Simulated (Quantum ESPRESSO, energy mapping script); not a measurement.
# The Néel temperature of tetragonal MnPd from computed energies of parallel and antiparallel Mn moments

Ordered MnPd is a metallic antiferromagnet of the kind used to pin the magnetization of a neighbouring ferromagnetic film. The pinning cannot outlive the antiferromagnetic order, so the Néel temperature sets an upper limit to its use. Can this limit be found from a few total energies, and how closely? The phase treated is the tetragonal CuAu type, in which square layers of Mn alternate with layers of Pd along c.

## From energies to a temperature

We describe the direction of each Mn moment by a unit vector **e** and assume that its size is fixed. The energy is a sum over ordered pairs, so that each pair is counted twice:

E = −Σ Jᵢⱼ **e**ᵢ·**e**ⱼ (i ≠ j)

A positive J favours parallel moments. An antiparallel neighbour contributes +J instead of −J to the energy per atom. A pattern with nₖ antiparallel neighbours in shell k therefore differs from the parallel state by

ΔE = 2 Σ nₖJₖ

With zₖ neighbours in shell k, the energy per atom of the pattern is −J(Q), where

J(Q) = Σ (zₖ − 2nₖ) Jₖ

Mean-field theory replaces the neighbours of an atom by their thermal averages, of length s. Since each pair occurs twice, the atom has the energy −2J(Q)s cos θ. A classical vector in a weak field responds with ⟨cos θ⟩ = 2J(Q)s/(3k_BT). Setting this average equal to s gives the ordering temperature:

k_BT_MF = (2/3) J(Q)

No quantum factor is applied, because the moment of an itinerant magnet does not define a spin quantum number.

Mean-field theory overstates the field that aligns an atom. Part of each neighbour's polarization is caused by the atom itself and cannot help to align it. That part is 2Jᵢⱼ/(3k_BT), and it acts back through Jᵢⱼ, so (2/(3k_BT)) Σ zₖJₖ² must be subtracted from J(Q). With the mean-field temperature inserted, this is the fraction 1/z_eff of J(Q), and to the same order

T₁ = T_MF/(1 + 1/z_eff), z_eff = J(Q)²/Σ zₖJₖ²

For z equal couplings z_eff is simply z, and for very many neighbours the mean-field result returns.

## The numbers for MnPd

| quantity | symbol | value | unit | origin |
| --- | --- | --- | --- | --- |
| energy of arrangement A (4 atoms in the cell) less the parallel state, per Mn atom | ΔE_A | −288.9 | meV | computed [1] |
| Mn sphere moment in arrangement A | m_A | 3.72 | μB | computed [1] |
| energy of arrangement B (4 atoms in the cell) less the parallel state, per Mn atom | ΔE_B | 21.26 | meV | computed [1] |
| Mn sphere moment in arrangement B | m_B | 3.77 | μB | computed [1] |
| Mn sphere moment in the parallel state | m_F | 3.79 | μB | computed [1] |

[1] Computed: Quantum ESPRESSO, LDA, smearing 0.1 eV, collinear, self-consistent, no spin-orbit coupling, each supercell and its parallel reference on the same mesh.

Constants: k_B = 8.6173×10⁻⁵ eV/K.

The energies come from density-functional calculations in the local density approximation (LDA). The Mn moment changes by only about 2 % between the arrangements, so a fixed size is a fair assumption for Mn. Pd behaves differently. In the parallel state its Mn neighbours induce a small moment on it. In the antiparallel arrangements as many of these neighbours point up as down, and the Pd moment vanishes. The model has no separate term for this moment, so its energy is absorbed into the couplings.

Two settings also matter. All arrangements were computed in the same cell, with edges of 2.877 Å and 3.585 Å, which was not relaxed; the couplings belong to these distances. The energies are extrapolated to zero smearing. The free energies at the smearing actually used give a markedly smaller ΔE_B, and so a smaller J₂. J(Q) rests mainly on ΔE_A and changes far less in proportion.

Mn–Mn shells and the mean number of antiparallel neighbours of one atom (counted from the cells):

| shell | distance (Å) | neighbours z | antiparallel in A | antiparallel in B |
| --- | --- | --- | --- | --- |
| 1 | 2.877 | 4 | 4 | 0 |
| 2 | 3.585 | 2 | 0 | 2 |
| 3 | 4.069 | 4 | 0 | 0 |

In arrangement A the moments alternate within each layer and are parallel along c. In B parallel layers alternate along c. Each arrangement reverses only one of the two nearest shells, so each energy gives one coupling:

J₁ = ΔE_A/(2 × 4) = −288.9 meV/8 = −36.11 meV

J₂ = ΔE_B/(2 × 2) = 21.26 meV/4 = 5.315 meV

Arrangement A satisfies both signs, and its J(Q) is

J(Q) = (4 − 8) × (−36.11 meV) + 2 × 5.315 meV = 155.1 meV

The mean-field temperature follows, with 1 meV = 10⁻³ eV:

T_MF = 2 × 155.1×10⁻³ eV/(3 × 8.6173×10⁻⁵ eV/K) = 1200 K

For the fluctuations we need

z_eff = 155.1²/(4 × 36.11² + 2 × 5.315²) = 4.56

T₁ = 1200 K/(1 + 1/4.56) = 984 K

## Do two couplings suffice?

Two further arrangements test the model.

Arrangements: antiparallel neighbours in the three nearest shells and energy over the parallel state: the other members of the series, which the estimate doesn't use (computed: Quantum ESPRESSO 7.5, LDA, plane waves, collinear spin; energies in eV, moments in spheres):

| n₁ | n₂ | n₃ | ΔE (meV a magnetic atom) |
| --- | --- | --- | --- |
| 4.000 | 2.000 | 0 | −186.7 |
| 2.000 | 0 | 4.000 | −133.6 |

The first reverses both nearest shells. Two couplings predict −288.9 + 21.26 = −267.6 meV for it, but the computed energy is −186.7 meV, about 81 meV higher. The third shell cannot repair this, since it is parallel in all three arrangements concerned.

Nor can the Pd moment explain it. This moment forms because it lowers the energy of the parallel state, which raises every ΔE by the same amount. The two-coupling sum counts that amount twice, the computed energy only once. By itself it would therefore put the computed energy below the prediction, not above it.

The next shell can. It has eight neighbours at about 4.6 Å, reached by one step in the layer and one along c. They are all antiparallel in A and in B, and all parallel in the new arrangement. A coupling J₄ thus adds 16J₄ to ΔE_A and to ΔE_B, and nothing to the third energy. Read in this way, the discrepancy gives

32 J₄ ≈ −81 meV, J₄ ≈ −2.5 meV

The second arrangement gives the third coupling. It has half the antiparallel neighbours of A in the first and fourth shells, so half of ΔE_A, about −144 meV, is to be compared with −133.6 meV:

8 J₃ ≈ 11 meV, J₃ ≈ 1.4 meV

Our J(Q) equals (ΔE_B − ΔE_A)/2, from which J₄ cancels. The full J(Q) of arrangement A also contains 4J₃ − 8J₄, about 26 meV. The energy of the parallel state, and with it that of the Pd moment, cancels from both parts, though not from the single couplings. On this reading the further shells raise the mean-field temperature by about a sixth. They also spread the coupling over more neighbours, which raises z_eff and weakens the fluctuation correction.

The reading itself is untested. J₃ and J₄ are each fixed by a single discrepancy, and no energy is left over to check them. Energy terms that join more than two moments could produce the same discrepancies, and the rise by a sixth would then not follow.

A fit of three couplings to all four energies gives the following.

For reference: couplings fitted to all arrangements computed (exactly, where there are no more energies than couplings) (computed: Quantum ESPRESSO, LDA, smearing 0.1 eV, collinear, self-consistent, no spin-orbit coupling, each supercell and its parallel reference on the same mesh):

| distance (Å) | neighbours | J (meV) |
| --- | --- | --- |
| 2.877 | 4 | −32.74 |
| 3.585 | 2 | 12.06 |
| 4.069 | 4 | −0.3354 |

This set changes J(Q) by only about 1 %, but that is no confirmation of the two-shell value. Without a fourth shell, the fit distributes the 81 meV over A, B and the arrangement that reverses both nearest shells, as errors of about 27 meV each, and its small third coupling has the opposite sign to the one read above.

## Against the measured temperature

| quantity | this estimate | held against | unit | estimate less reference |
| --- | --- | --- | --- | --- |
| Néel temperature, classical mean field | 1200 | 780 (a) | K | +420 (+54 %) |
| Néel temperature, with fluctuations | 984 | 780 (a) | K | +204 (+26 %) |

(a) Measured: "Crystal and magnetic structure of antiferromagnetic Mn$_{2}$PtPd" (2020, arXiv:2003.11569); reported in earlier literature; literature value quoted for comparison; sample details not given.

The reference is a measured value from earlier literature, quoted for comparison in a 2020 paper on Mn₂PtPd (arXiv:2003.11569). The comparison takes A as the ordered pattern; it is the lowest of the computed arrangements.

The first fluctuation term removes about half of the mean-field excess. More of the same correction is due. A full Monte Carlo simulation of classical moments with the three fitted couplings loses its order about a third below the mean-field temperature, close to the measured value. In that model, fluctuations beyond the first term remove essentially the whole of the remaining excess.

This agreement does not confirm the couplings, however. They miss three of the four energies by about 27 meV, and the third and fourth shells as read above would raise the mean-field temperature again by about a sixth. If that reading is right, the agreement is in part a cancellation, and the computed couplings are probably too strong as a whole. Whether LDA itself or the unrelaxed cell would be to blame, these energies cannot tell.

## What the miss says about MnPd

The energies place the limit far above room temperature, as the measurement does, but they do not fix it to better than a few hundred kelvin. The large Mn moments, nearly equal in all arrangements, suggest that the order is lost by disorder of their directions, with the strong antiparallel coupling inside the layers setting the scale.

The layers are also less independent than J₂ suggests. Reversing every second layer costs 21.26 meV per Mn atom when the layers are internally parallel, but about 100 meV when they have the alternating order of A (the difference between −186.7 and −288.9 meV). This contrast is far larger than the effect of the smearing on either value. The antiferromagnetic state is thus held together along c much more firmly than an estimate based on parallel layers implies.

Measured cost of this study's runs, whether or not they are used above (Quantum ESPRESSO's pw.x, SCF, LDA, spin-polarised, MnPd, 4 atoms, cutoff 612.3 eV), all on 4 MPI ranks of Arm Neoverse V2, shared host:

| k-mesh | runs | wall time |
| --- | --- | --- |
| 10×10×10 | 2 | 97 s to 1.7 min each |
| 13×13×5 | 2 | 71 to 73 s each |
| 13×10×7 | 2 | 2.3 to 2.4 min each |
| 10×9×9 | 2 | 78 to 81 s each |

[Starting structures of one or more of these runs were taken from the Crystallography Open Database.]
